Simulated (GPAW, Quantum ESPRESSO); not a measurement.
# O K-edge XANES of MnO2 (Pyrolusite, P4_2/mnm)

Aim: the near-edge shape at the O K edge of MnO2 (Pyrolusite, P4_2/mnm), and what the core hole does to it.

Main program and level: GPAW 26.7.0; X-ray absorption from dipole matrix elements to empty bands, plane-wave PAW PBE.

## 1. Set-up

Symmetry: P4_2/mnm, No. 136, tetragonal system. Conventional cell: a = 4.398 Å, b = 4.398 Å, c = 2.873 Å, α = 90.00°, β = 90.00°, γ = 90.00°. Mn has 6 O at 1.88 to 1.90 Å nearest. O has 3 Mn at 1.88 to 1.90 Å nearest. Farther neighbours and most contacts between anions are not listed.

As a file:

```cif
data_structure
_symmetry_space_group_name_H-M 'P 1'
_symmetry_Int_Tables_number 1
_cell_length_a 4.3983
_cell_length_b 4.3983
_cell_length_c 2.8730
_cell_angle_alpha 90.000
_cell_angle_beta 90.000
_cell_angle_gamma 90.000
_cell_volume 55.58
loop_
_atom_site_label
_atom_site_type_symbol
_atom_site_fract_x
_atom_site_fract_y
_atom_site_fract_z
_atom_site_occupancy
Mn1 Mn 0.50000 0.50000 0.50000 1
Mn2 Mn 0.00000 0.00000 0.00000 1
O3 O 0.80515 0.19485 0.50000 1
O4 O 0.69485 0.69485 0.00000 1
O5 O 0.19485 0.80515 0.50000 1
O6 O 0.30515 0.30515 0.00000 1
```

## 2. Ground state of the crystal

The ground state comes first: it tells whether the system has a gap, which decides how the excited electron is treated.

scf.py reads:

```python
import numpy as np
from ase import Atoms
from ase.parallel import parprint, paropen
from gpaw import GPAW, PW, FermiDirac, Mixer, MixerDif, setup_paths
from gpaw.test import gen
setup_paths.insert(0, '.')
gen('O', name='nch1s', xcname='PBE', corehole=(1, 0, 0), write_xml=True)
from gpaw.mpi import world
world.barrier()

atoms = Atoms('Mn2O4',
    cell=[[4.3983, 0, 0],
     [0, 4.3983, 0],
     [0, 0, 2.873]],
    scaled_positions=[[0.5, 0.5, 0.5],
     [0, 0, 0],
     [0.80515, 0.19485, 0.5],
     [0.69485, 0.69485, 0],
     [0.19485, 0.80515, 0.5],
     [0.30515, 0.30515, 0]],
    magmoms=[4.0, -4.0, 0.0, 0.0, 0.0, 0.0],
    pbc=True)
atoms.calc = calc = GPAW(legacy_gpaw=True, mode=PW(500, force_complex_dtype=True), xc='PBE', setups={2: 'nch1s'},
    kpts={'size': (6, 6, 9), 'gamma': True}, occupations=FermiDirac(0.05),
    charge=0, mixer=MixerDif(0.05, 8, 50), maxiter=150,
    convergence={'density': 0.0001, 'eigenstates': 1e-6}, txt='scf.txt')
energy = atoms.get_potential_energy() + calc.get_reference_energy()
ef = calc.get_fermi_level()
out = dict(energy=energy, fermi=ef, forces=atoms.get_forces().tolist(), magmoms=atoms.get_magnetic_moments().tolist())
parprint(f'all-electron energy {energy:.4f} eV, Fermi level {ef:.4f} eV')
ev = np.array([[calc.get_eigenvalues(k, s) for k in range(len(calc.get_ibz_k_points()))] for s in range(calc.get_number_of_spins())])
out['homo'], out['lumo'], out['counts'] = ev[ev < ef].max(), ev[ev > ef].min(), sorted(set((ev < ef).sum((0, 2)).tolist()))
out['filled'] = (ev[:, 0] < ef).sum(1).tolist()
import json
with paropen('out.json', 'w') as f:
    json.dump(out, f)
```

On the command line:

```sh
$ OMP_NUM_THREADS=1 mpirun -n 4 gpaw python scf.py
```

Numbers of over 12 decimals in the logs are rounded to 6 here.

What it wrote:

```text
Input parameters:
  convergence: {density: 0.0001,
                eigenstates: 1e-06}
  kpts: {gamma: True,
         size: (6, 6, 9)}
  maxiter: 150
  mixer: {backend: pulay,
          beta: 0.05,
          method: difference,
          nmaxold: 8,
          weight: 50}
  mode: {ecut: 500.0,
         force_complex_dtype: True,
         name: pw}
  occupations: {fixmagmom: False,
                name: fermi-dirac,
                width: 0.05}
  setups: {2: nch1s}
  xc: PBE

Initialize ...

[... PAW data sets ...]

Reference energy: -71191.585464  # eV

Spin-polarized calculation.
Initial magnetic moment: 0.000000

[... convergence settings ...]
Symmetries present (total): 4
  [... symmetry matrices ...]

324 k-points: 6 x 6 x 9 Monkhorst-Pack grid + [1/12,1/12,0.000000]
65 k-points in the irreducible part of the Brillouin zone
       k-points in crystal coordinates                weights
   0:     0.00000000    0.00000000    0.00000000          1/324
   1:     0.00000000    0.00000000    0.11111111          2/324
   2:     0.00000000    0.00000000    0.22222222          2/324
   3:     0.00000000    0.00000000    0.33333333          2/324
   4:     0.00000000    0.00000000    0.44444444          2/324
   5:     0.16666667   -0.16666667    0.00000000          2/324
   6:     0.16666667   -0.16666667    0.11111111          4/324
   7:     0.16666667   -0.16666667    0.22222222          4/324
   8:     0.16666667   -0.16666667    0.33333333          4/324
   9:     0.16666667   -0.16666667    0.44444444          4/324
          ...
  64:     0.50000000    0.50000000    0.44444444          2/324

Wave functions: Plane wave expansion
  Cutoff energy: 500.000 eV
  Number of coefficients (min, max): 1388, 1440
  Pulay-stress correction: 0.000000 eV/Ang^3 (de/decut=0.000000)
  Using FFTW library
  Wavefunction extrapolation:
    Improved wavefunction reuse through dual PAW basis

Occupation numbers: Fermi-Dirac:
  width: 0.0500  # eV

Eigensolver
   Davidson(niter=2)

Densities:
  Coarse grid: 24*24*15 grid
  Fine grid: 48*48*30 grid
  Total Charge: 0.000000

Density mixing:
  Method: difference
  Backend: pulay
  Linear mixing parameter: 0.05
  old densities: 8
  Width of damping distribution: 1.1
  Damping of long wavelength oscillations: 50

[... Hamiltonian set-up ...]
Number of atoms: 6
Number of atomic orbitals: 42
Number of bands in calculation: 37
Number of valence electrons: 54
Bands to converge: occupied

... initialized

Initializing position-dependent things.

Density initialized from atomic densities
Creating initial wave functions:
  37 bands from LCAO basis set

Positions:
   0 Mn     2.199150    2.199150    1.436500    ( 0.0000,  0.0000,  4.0000)
   1 Mn     0.000000    0.000000    0.000000    ( 0.0000,  0.0000, -4.0000)
   2 O      3.541291    0.857009    1.436500    ( 0.0000,  0.0000,  0.0000)
   3 O      3.056159    3.056159    0.000000    ( 0.0000,  0.0000,  0.0000)
   4 O      0.857009    3.541291    1.436500    ( 0.0000,  0.0000,  0.0000)
   5 O      1.342141    1.342141    0.000000    ( 0.0000,  0.0000,  0.0000)

Unit cell:
           periodic     x           y           z      points  spacing
  1. axis:    yes    4.398300    0.000000    0.000000    24     0.1833
  2. axis:    yes    0.000000    4.398300    0.000000    24     0.1833
  3. axis:    yes    0.000000    0.000000    2.873000    15     0.1915

  Lengths:   4.398300   4.398300   2.873000
  Angles:   90.000000  90.000000  90.000000

Effective grid spacing dv^(1/3) = 0.1860

iter:   1   -52.980053                   -0.0000
iter:   2   -51.501595   -1.04  -1.07    -0.0000
iter:   3   -48.507058   -0.76  -1.14    +0.0000
iter:   4   -48.474415   -2.20  -1.55    -0.0000
iter:   5   -55.921322   -0.54  -1.54    -0.0001
iter:   6   -48.535705   -0.81  -1.11    -0.0000
iter:   7   -48.336520   -1.65  -1.92    +0.0000
iter:   8   -48.366834   -2.90  -2.21    +0.0000
iter:   9   -48.325163   -3.15  -2.23    -0.0002
iter:  10   -48.305179   -3.74  -2.35    +0.0001
iter:  11   -48.295931   -3.54  -2.58    -0.0005
iter:  12   -48.298790c  -3.98  -3.09    -0.0004
iter:  13   -48.298714c  -4.59  -3.29    +0.0000
iter:  14   -48.298964c  -5.47  -3.45    +0.0001
iter:  15   -48.298890c  -5.03  -3.35    -0.0006
iter:  16   -48.298881c  -5.57  -3.34    -0.0003
iter:  17   -48.298885c  -6.67c -3.62    +0.0000
iter:  18   -48.298879c  -7.18c -3.78    +0.0001
iter:  19   -48.298898c  -5.78  -3.85    +0.0000
iter:  20   -48.298886c  -6.99c -4.00    +0.0000
iter:  21   -48.298886c  -7.80c -4.49c   -0.0000

Converged after 21 iterations.

Dipole moment: (0.000000, -0.000000, -0.000000) |e|*Ang

Total magnetic moment: (0.000000, 0.000000, -0.000047)
Local magnetic moments:
   0 Mn ( 0.000000,  0.000000,  2.493374)
   1 Mn ( 0.000000,  0.000000, -2.493656)
   2 O  ( 0.000000,  0.000000, -0.037313)
   3 O  ( 0.000000,  0.000000,  0.037404)
   4 O  ( 0.000000,  0.000000, -0.037313)
   5 O  ( 0.000000,  0.000000,  0.037404)

Energy contributions relative to reference atoms: (reference = -71191.585464)

Kinetic:        +29.139807
Potential:      -31.910770
External:        +0.000000
XC:             -45.889577
Entropy (-ST):   -0.008338
Local:           +0.365823
SIC:             +0.000000
--------------------------
Free energy:    -48.303054
Extrapolated:   -48.298886

Spin contamination: 2.738753 electrons
Showing only first 2 kpts
                      Up                     Down
 Kpt  Band  Eigenvalues  Occupancy  Eigenvalues  Occupancy
  0    25      5.21188    1.00000      5.21203    1.00000
  0    26      5.83964    0.99997      5.83982    0.99997
  0    27      6.17716    0.97791      6.17666    0.97812
  0    28      6.72476    0.00077      6.72460    0.00078

  1    25      5.42381    1.00000      5.42391    1.00000
  1    26      5.67509    1.00000      5.67529    1.00000
  1    27      6.32992    0.67589      6.32954    0.67754
  1    28      7.03106    0.00000      7.03095    0.00000

Fermi level: 6.36667

No gap
No difference between direct/indirect transitions

Forces in eV/Ang:
  0 Mn   -0.00000    0.00000    0.00000
  1 Mn    0.00000   -0.00000    0.00000
  2 O    -0.15574    0.15574    0.00000
  3 O     0.15677    0.15677    0.00000
  4 O     0.15574   -0.15574    0.00000
  5 O    -0.15677   -0.15677    0.00000
Scalar-relativistic atomic PBE calculation for O (Oxygen, Z=8)
Core hole in 1s state (1s occupation: 2.0)
300 radial gridpoints.
|------------------------------------------------|
|------------------------------------------------|
[... the atom generator's iteration count ...]

Energy contributions:
-------------------------
Kinetic:      +74.889487
XC:            -8.275248
Potential:   -141.614183
-------------------------
Total:        -74.999944

state      eigenvalue         ekin         rmax
-----------------------------------------------
1s^2.0 :   -18.913699    29.145489        0.129
2s^2.0 :    -0.880545     3.220963        0.871
2p^4.0 :    -0.331818     2.539146        0.819
-----------------------------------------------
(units: Bohr and Hartree)

Generating PAW setup
Kinetic energy of the core from tauc = 58.337696
Cutoffs:
rc(s)=1.300
rc(p)=1.130
rc(d)=1.170
rc(vbar)=1.300
rc(comp)=1.260
rc(nct)=1.300

Kinetic energy of the core states: 58.290978
Charge: 0.0
Core electrons: 2.0
Valence electrons: 6.0
Pseudo-core charge: 0.000736
Shape function alpha=6.299
Pseudo-electron charge 5.680117
state    eigenvalue         norm
--------------------------------
2s(2) :    -0.880545     1.081993
*s    :     0.119455
2p(4) :    -0.331818     0.878848
*p    :     0.668182
*d    :     0.000000
--------------------------------

Diagonalizing with gridspacing h=0.050

state   all-electron     PAW
-------------------------------
2s:      -0.880545    -0.881653
2p:      -0.331818    -0.335594
*d:                    0.049820
*f:                    0.077145
-------------------------------
all-electron energy -71239.8843 eV, Fermi level 6.3667 eV
```

Elapsed: 54 s, on 4 MPI ranks of Arm Neoverse V1, shared host; peak memory 0.26 GiB.

The mesh shows no gap, so the system is treated as a metal and the core electron is put at the Fermi level (neutral cell).

Site moments (μB): 2.49, -2.49, -0.04, 0.04, -0.04, 0.04.

## 3. Spectrum without a core hole, O atom 3

This cheap baseline ignores the attraction of the hole: it shows the absorber's empty states as they are in the ground state. The data set with a hole of occupation 0 only carries the core orbital.

The absorber has 2 Mn at 1.88 Å and 1 Mn at 1.90 Å (distorted trigonal planar, site symmetry m2m).

xas.py reads:

```python
import numpy as np
from ase import Atoms
from ase.parallel import parprint, paropen
from gpaw import GPAW, PW, FermiDirac, Mixer, MixerDif, setup_paths
from gpaw.test import gen
setup_paths.insert(0, '.')
gen('O', name='nch1s', xcname='PBE', corehole=(1, 0, 0), write_xml=True)
from gpaw.mpi import world
world.barrier()

atoms = Atoms('Mn2O4',
    cell=[[4.3983, 0, 0],
     [0, 4.3983, 0],
     [0, 0, 2.873]],
    scaled_positions=[[0.5, 0.5, 0.5],
     [0, 0, 0],
     [0.80515, 0.19485, 0.5],
     [0.69485, 0.69485, 0],
     [0.19485, 0.80515, 0.5],
     [0.30515, 0.30515, 0]],
    magmoms=[4.0, -4.0, 0.0, 0.0, 0.0, 0.0],
    pbc=True)
atoms.calc = calc = GPAW(legacy_gpaw=True, mode=PW(500, force_complex_dtype=True), xc='PBE', setups={2: 'nch1s'},
    kpts={'size': (8, 8, 12), 'gamma': True}, occupations=FermiDirac(0.1),
    charge=0, mixer=MixerDif(0.05, 8, 50), maxiter=150,
    convergence={'density': 0.0001, 'eigenstates': 1e-6}, txt='scf.txt')
energy = atoms.get_potential_energy() + calc.get_reference_energy()
ef = calc.get_fermi_level()
out = dict(energy=energy, fermi=ef, forces=atoms.get_forces().tolist(), magmoms=atoms.get_magnetic_moments().tolist())
parprint(f'all-electron energy {energy:.4f} eV, Fermi level {ef:.4f} eV')
ev = np.array([[calc.get_eigenvalues(k, s) for k in range(len(calc.get_ibz_k_points()))] for s in range(calc.get_number_of_spins())])
out['homo'], out['lumo'], out['counts'] = ev[ev < ef].max(), ev[ev > ef].min(), sorted(set((ev < ef).sum((0, 2)).tolist()))
out['filled'] = (ev[:, 0] < ef).sum(1).tolist()

from ase.units import Ha
from gpaw.xas import dipole_matrix_elements
nb = int(calc.get_number_of_electrons() / 2) + 46
top = nb
nscf = calc.fixed_density(kpts={'size': (5, 5, 8), 'gamma': True},
    convergence={'eigenstates': 1.0}, txt='nscf.txt')
nscf.diagonalize_full_hamiltonian(nbands=nb)
cell = atoms.cell.array
ops = [cell.T @ U.T @ np.linalg.inv(cell.T) for U in nscf.wfs.kd.symmetry.op_scc]
E = np.arange(-25, 34, 0.1)
fwhm = np.interp(E, [4, 25], [0.9, 3.5])
Y, X, zero, highest = 0, 0, 1e9, 1e9
for spin in range(nscf.get_number_of_spins()):
    wfs = nscf.wfs
    mine = wfs.bd.get_slice()  # this rank's bands
    A = dipole_matrix_elements(wfs.setups[2])
    eps = np.zeros((wfs.kd.nibzkpts, nb))
    d = np.zeros((3, A.shape[1], wfs.kd.nibzkpts, nb), complex)
    for kpt in wfs.kpt_u:
        if kpt.s == spin and 2 in kpt.P_ani:
            eps[kpt.k, mine] = kpt.eps_n * Ha
            d[:, :, kpt.k, mine] = (kpt.weight * wfs.nspins / 2) ** 0.5 * np.inner(A, kpt.P_ani[2])
    world.sum(eps)
    world.sum(d)
    T = np.einsum('amkn,bmkn->abkn', d, d.conj()).real
    T = sum(np.einsum('ai,ijkn,bj->abkn', R, T, R) for R in ops) / len(ops)
    empty = eps > ef
    zero, highest = min(zero, eps[empty].min()), min(highest, eps[:, top - 1].min())
    lines = [(eps, T, empty)] if spin == 0 else lines + [(eps, T, empty)]
for eps, T, empty in lines:
    f = np.einsum('aakn->akn', T).reshape(3, -1)
    x = eps.ravel() - zero
    w = np.interp(x, E, fwhm) / 2.35482
    g = np.exp(-0.5 * ((E[:, None] - x) / w) ** 2) / (w * (2 * np.pi) ** 0.5)
    Y = Y + (f * empty.ravel()) @ g.T
    X = X + (f * ~empty.ravel()) @ g.T
out.update(E=E.round(2).tolist(), xas=Y.tolist(), xes=X.tolist(), zero=zero, valid=highest - zero, nk=len(eps), nb=nb)
for i in range(0, len(E), 10):
    parprint(f'{E[i]:7.2f}', *(f'{v:10.3e}' for v in Y[:, i]))
import json
with paropen('out.json', 'w') as f:
    json.dump(out, f)
```

On the command line:

```sh
$ OMP_NUM_THREADS=1 mpirun -n 4 gpaw python xas.py
```

What it wrote:

```text
Input parameters:
  convergence: {density: 0.0001,
                eigenstates: 1e-06}
  kpts: {gamma: True,
         size: (8, 8, 12)}
  maxiter: 150
  mixer: {backend: pulay,
          beta: 0.05,
          method: difference,
          nmaxold: 8,
          weight: 50}
  mode: {ecut: 500.0,
         force_complex_dtype: True,
         name: pw}
  occupations: {fixmagmom: False,
                name: fermi-dirac,
[...]
2s:      -0.880545    -0.881653
2p:      -0.331818    -0.335594
*d:                    0.049820
*f:                    0.077145
-------------------------------
all-electron energy -71239.8814 eV, Fermi level 6.3863 eV
 -25.00 4.875e-252 4.875e-252 5.902e-252
 -24.00 2.713e-242 2.713e-242 3.255e-242
 -23.00 9.616e-233 9.616e-233 1.143e-232
 -22.00 2.171e-223 2.171e-223 2.553e-223
[...]
32.00  7.582e-05  7.582e-05  9.184e-05
  33.00  7.154e-05  7.154e-05  1.092e-04
[key lines of the parts left out:]
Converged after 19 iterations.
Dipole moment: (0.000000, -0.000000, -0.000000) |e|*Ang
Free energy:    -48.314737
Fermi level: 6.38628
```

Elapsed: 4.5 min, on 4 MPI ranks; peak memory 0.57 GiB; 18 min of CPU time.

The O K spectrum, O atom 3, no core hole (energy from the lowest empty level; intensity scaled to a mean of 1 over the first 20 eV; polarised curves are means over the symmetry-equivalent atoms):

```tsv
E (eV)	isotropic	ε ⊥ c	ε ∥ c
-2.0	0.00	0.00	0.00
-1.5	0.00	0.00	0.00
-1.0	0.00	0.00	0.00
-0.5	0.04	0.05	0.01
0.0	0.21	0.24	0.15
0.5	0.67	0.70	0.60
1.0	1.57	1.78	1.16
1.5	2.27	2.65	1.52
2.0	2.21	2.20	2.23
2.5	1.66	1.15	2.68
3.0	1.74	1.18	2.85
3.5	2.56	2.25	3.17
4.0	2.01	2.05	1.93
4.5	0.56	0.65	0.38
5.0	0.05	0.06	0.02
5.5	0.00	0.00	0.00
6.0	0.00	0.00	0.00
6.5	0.00	0.00	0.00
7.0	0.00	0.00	0.00
7.5	0.01	0.01	0.01
8.0	0.03	0.03	0.03
8.5	0.06	0.07	0.06
9.0	0.12	0.13	0.12
9.5	0.21	0.22	0.20
10.0	0.34	0.35	0.33
10.5	0.51	0.52	0.49
11.0	0.69	0.69	0.69
11.5	0.83	0.81	0.88
12.0	0.90	0.84	1.03
12.5	0.94	0.83	1.16
13.0	1.00	0.84	1.32
13.5	1.13	0.92	1.57
14.0	1.34	1.08	1.88
14.5	1.59	1.30	2.17
15.0	1.80	1.53	2.33
15.5	1.92	1.74	2.29
16.0	1.95	1.89	2.05
16.5	1.89	1.99	1.70
17.0	1.77	1.98	1.33
17.5	1.56	1.83	1.00
18.0	1.28	1.56	0.73
18.5	1.00	1.22	0.55
19.0	0.75	0.91	0.43
19.5	0.57	0.67	0.37
20.0	0.46	0.52	0.36
20.5	0.41	0.42	0.38
21.0	0.39	0.37	0.43
21.5	0.39	0.35	0.49
22.0	0.41	0.34	0.54
22.5	0.42	0.34	0.57
23.0	0.43	0.36	0.58
23.5	0.45	0.39	0.55
24.0	0.47	0.45	0.51
24.5	0.50	0.52	0.46
25.0	0.53	0.59	0.42
25.5	0.57	0.66	0.40
26.0	0.60	0.70	0.39
26.5	0.61	0.72	0.39
27.0	0.60	0.70	0.40
27.5	0.58	0.67	0.40
28.0	0.56	0.64	0.40
28.5	0.54	0.62	0.39
29.0	0.53	0.60	0.39
29.5	0.52	0.58	0.38
30.0	0.50	0.56	0.39
30.5	0.48	0.53	0.40
31.0	0.47	0.49	0.43
31.5	0.46	0.45	0.46
32.0	0.45	0.42	0.51
```

Main maxima below 24 eV (height): 1.7 eV (2.32), 3.6 eV (2.62) and 15.9 eV (1.95). A K edge sees empty p states; the first features are O p mixed into the empty d states of the Mn neighbours, and the broad ones above probably into the cations' higher empty bands.

The same matrix elements for filled bands give the O K emission of O atom 3 (ground-state approximation; energy from the lowest empty level, largest value 1):

```tsv
E (eV)	emission
-24.00	0.00
-23.25	0.00
-22.50	0.00
-21.75	0.00
-21.00	0.00
-20.25	0.00
-19.50	0.00
-18.75	0.00
-18.00	0.00
-17.25	0.00
-16.50	0.00
-15.75	0.00
-15.00	0.00
-14.25	0.00
-13.50	0.00
-12.75	0.00
-12.00	0.00
-11.25	0.00
-10.50	0.00
-9.75	0.00
-9.00	0.00
-8.25	0.01
-7.50	0.19
-6.75	0.66
-6.00	0.84
-5.25	0.67
-4.50	0.86
-3.75	0.97
-3.00	0.80
-2.25	0.74
-1.50	0.73
-0.75	0.51
0.00	0.14
0.75	0.00
1.50	0.00
2.25	0.00
3.00	0.00
```

Emission maxima: -6.2 eV (0.86) and -4.0 eV (1.00).

## 4. Reference energy of the supercell

The photon energy needs a difference of total energies, so the cell and mesh of the coming hole run are first run without a hole.

Edit scf.py of step 2 so:

```diff
@@ -10,16 +10,22 @@
 
-atoms = Atoms('Mn2O4',
-    cell=[[4.3983, 0, 0],
-     [0, 4.3983, 0],
-     [0, 0, 2.873]],
-    scaled_positions=[[0.5, 0.5, 0.5],
+atoms = Atoms('Mn4O8',
+    cell=[[4.3983, 0, 2.873],
+     [0, 4.3983, 2.873],
+     [-4.3983, 0, 2.873]],
+    scaled_positions=[[0.25, 0.5, 0.75],
+     [0.75, 0.5, 0.25],
      [0, 0, 0],
-     [0.80515, 0.19485, 0.5],
-     [0.69485, 0.69485, 0],
-     [0.19485, 0.80515, 0.5],
-     [0.30515, 0.30515, 0]],
-    magmoms=[4.0, -4.0, 0.0, 0.0, 0.0, 0.0],
+     [0.5, 0, 0.5],
+     [0.55515, 0.19485, 0.75],
+     [0.05515, 0.19485, 0.25],
+     [0, 0.69485, 0.30515],
+     [0.5, 0.69485, 0.80515],
+     [0.94485, 0.80515, 0.75],
+     [0.44485, 0.80515, 0.25],
+     [0, 0.30515, 0.69485],
+     [0.5, 0.30515, 0.19485]],
+    magmoms=[4.0, 4.0, -4.0, -4.0, 0.0, 0.0, 0.0, 0.0, 0.0, 0.0, 0.0, 0.0],
     pbc=True)
-atoms.calc = calc = GPAW(legacy_gpaw=True, mode=PW(500, force_complex_dtype=True), xc='PBE', setups={2: 'nch1s'},
-    kpts={'size': (6, 6, 9), 'gamma': True}, occupations=FermiDirac(0.05),
+atoms.calc = calc = GPAW(legacy_gpaw=True, mode=PW(500, force_complex_dtype=True), xc='PBE', setups={4: 'nch1s'},
+    kpts={'size': (4, 4, 4), 'gamma': True}, occupations=FermiDirac(0.1),
     charge=0, mixer=MixerDif(0.05, 8, 50), maxiter=150,
```

On the command line:

```sh
$ OMP_NUM_THREADS=1 mpirun -n 4 gpaw python scf.py
```

What it wrote:

```text
Input parameters:
  convergence: {density: 0.0001,
                eigenstates: 1e-06}
  kpts: {gamma: True,
         size: (4, 4, 4)}
  maxiter: 150
  mixer: {backend: pulay,
          beta: 0.05,
          method: difference,
          nmaxold: 8,
          weight: 50}
  mode: {ecut: 500.0,
         force_complex_dtype: True,
         name: pw}
  occupations: {fixmagmom: False,
                name: fermi-dirac,
[...]
2s(2) :    -0.880545     1.081993
*s    :     0.119455
2p(4) :    -0.331818     0.878848
*p    :     0.668182
*d    :     0.000000
--------------------------------

Diagonalizing with gridspacing h=0.050

state   all-electron     PAW
-------------------------------
2s:      -0.880545    -0.881653
2p:      -0.331818    -0.335594
*d:                    0.049820
*f:                    0.077145
-------------------------------
all-electron energy -142479.7821 eV, Fermi level 6.3650 eV
[key lines of the parts left out:]
Converged after 20 iterations.
Dipole moment: (0.000010, 0.000000, 0.000046) |e|*Ang
Free energy:    -96.650389
Fermi level: 6.36498
```

Wall time 1.8 min (4 MPI ranks); peak memory 0.4 GiB; 7.2 min of CPU time.

Reference energy: -142479.782 eV with the cores included.

(Continued in part 2 of 2.)

[Banner, clock and machine lines of the logs are left out without a mark of their own.]

[Logs are printed without paths, hosts, clocks, repeated set-up lines and the standing remarks that a program may print on its own settings, such as how far it seeks lower states.]

[Hosts, paths, dates, database ids (printed as entryN), source tags and the programs' standing remarks are cut or masked in the printed files.]

[Lists of maxima count a maximum above −3 eV only where it reaches 4 % of the highest in the window and stands out from its surroundings by 2 % of it (1.5 % where it reaches 55 %); shoulders and weaker maxima are passed over, and of the rest the first, up to two pre-edge ones and the few strongest are named.]

[This study's Quantum ESPRESSO runs used version 7.5.]
